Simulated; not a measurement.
Records of electronic-structure calculations.

## Angle-resolved view of trilayer GaS

The cell holds 12 atoms: 6 S and 6 Ga. Cell: a = 3.585 Å, b = 3.585 Å, c = 35.150 Å, α = 90.0°, β = 90.0°, γ = 120.0°. It derives from GaS. How the cell was made: sheets cut from a layered crystal; 3 sheets; fields of 0 to 0.4 V/Å follow.; then relaxed. Regions: L1, 1 atom (1 S); L2, 1 atom (1 Ga); L3, 1 atom (1 Ga); mid, 2 atoms (2 Ga); rest, 7 atoms (5 S and 2 Ga). Vacuum lies along c.

```yaml
method: DFT, PBEsol, plane-wave PAW, default files, scalar-relativistic
program: unnamed code
settings_of_one_run: cutoff 420 eV, 12×12×1 k-mesh, Fermi-Dirac occupations, smearing width 0.02 eV, photon energies (21.2, 60, 600, 1486.7, 5414.7) eV, gaussian fwhm 0.35 eV, lorentzian fwhm at zero 0.2 eV, lorentzian slope 0.03 eV per eV, sample temperature 300 K, light unpolarised, analyser angle 54.7 deg from the beam (unpolarised) or the polarisation (linear), emission gaussian fwhm 0.3 eV, emission angle 30 deg from the normal, DOS method Gaussian, spectral half width 0.05 eV, supercell matrix ([1, 0, 0], [0, 1, 0], [0, 0, 1]), primitive lattice ([3.585, 0.0, 0.0], [-1.7925, 3.104701, 0.0], [0.0, 0.0, 35.15]) Å, paw, PAW set soft 2
cost: 7 runs, 7.8 min in all on 4 threads of Arm Neoverse V1, shared host (the runs of this entry)
notes: The program’s warnings: xc potential rough in thin density. At 1486.7 eV the valence spectrum has its highest listed peaks within 13 eV at 2.5 eV (S 3p), 4.1 eV (S 3p), 6.6 eV (mixed, Ga 4s leading) and 12.5 eV (S 3s), and the deeper Ga 3d line at 14.7 eV is higher still (without the spin–orbit splitting that a measurement shows). The affinity uses the Kohn–Sham gap, which is too small, so the true affinity is lower and the true ionisation potential usually higher.
ionisation_potential: 5.65 eV
electron_affinity_kohn_sham: 4.07 eV
```

The valence top of trilayer GaS lies 5.65 eV below the vacuum and the lowest empty level 4.07 eV. The gap on the path is indirect, from a point between K and Γ to M.

[Logs are printed without paths, hosts, clocks, repeated set-up lines and the standing remarks that a program may print on its own settings, such as how far it seeks lower states.]

[Hosts, paths, dates, database ids (printed as entryN), source tags and the programs' standing remarks are cut or masked in the printed files.]

[Maps of the electrostatic potential energy from the program leave out the sawtooth potential of an applied field or a dipole correction, so their vacuum need not be flat; work functions include it.]
